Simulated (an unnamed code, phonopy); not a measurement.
# LiF (Griceite): energy less the reference against volume, fitted and tested on a withheld row

System: LiF (Griceite), 1 Li and 1 F in the cell, space group Fm-3m. From the study “LiF (Griceite, Fm-3m): phonons against volume”.

Method: DFT LDA, scalar-relativistic, plane waves, PAW (unnamed code). Settings shared by all rows: cutoff 420 eV.

Results; the value marked ? is withheld:

```
volume (Å³/atom)  energy less the reference (meV/atom)
          7.2418                                 1.873
          7.3538                                     ?
          7.4658                                 0.000
          7.5778                                 0.384
          7.6898                                 1.752
          7.8391                                 4.656
```

Fit the rows given and predict the energy less the reference at volume = 7.3538 Å³/atom.

**Law.** Energy against volume follows the Birch–Murnaghan form, which is a polynomial in the Eulerian strain: second order (which fixes B′ at 4), a parabola in t = (V/7.5778)^(−2/3) − 1. In symbols, E = c0 + c1 t + c2 t², with energy less the reference in meV/atom.

**Fit.** Least squares on 5 rows gives c0 = 0.42786, c1 = -89.7566 and c2 = 4460.29.

```
volume (Å³/atom)           t  computed      fit  computed − fit
          7.2418    0.030697     1.873   1.8756         -0.0026
          7.4658   0.0099763     0.000  -0.0237          0.0237
          7.5778           0     0.384   0.4279         -0.0439
          7.6898  -0.0097336     1.752   1.7241          0.0279
          7.8391   -0.022347     4.656   4.6611         -0.0051
```

The slope vanishes at t = 0.01006, so the minimum lies at V = 7.5778 × (1 + t)^(−3/2) = 7.465 Å³/atom. There B = V d²E/dV² = (4/9)(1 + t)² (d²E/dt²) / V = 86.8 GPa.

**Prediction.** At volume = 7.3538 Å³/atom, t = 0.020205, so the law predicts 0.4352 meV/atom. The computed value is 0.482 meV/atom, 0.0468 above the prediction. The row lies between fitted rows, so this is an interpolation. The miss is 1.8 times the rms residual of the fit, 0.0257.

Measured cost of this study's runs, whether or not they are used above (unnamed code, LDA, LiF, 2 atoms, cutoff 420 eV), all on 4 threads of Arm Neoverse V2, shared host:

| run | k-mesh | q-mesh | runs | wall time |
| --- | --- | --- | --- | --- |
| SCF | 8×8×8 | – | 1 | 0.71 s |
| cell relaxation | 10×10×10 | – | 2 | 0.45 to 1.8 s each |
| cell relaxation | 12×12×12 | – | 1 | 0.51 s |
| DFPT phonons | 12×12×12 | 4×4×4 | 6 | 31 to 32 s each |
| SCF | 12×12×12 | – | 5 | 0.26 to 0.76 s each |

[Logs are printed without paths, hosts, clocks, repeated set-up lines and the standing remarks that a program may print on its own settings, such as how far it seeks lower states.]

[Hosts, paths, dates, database ids (printed as entryN), source tags and the programs' standing remarks are cut or masked in the printed files.]

[A step with changed settings may run another functional than the one named; its input shows which.]
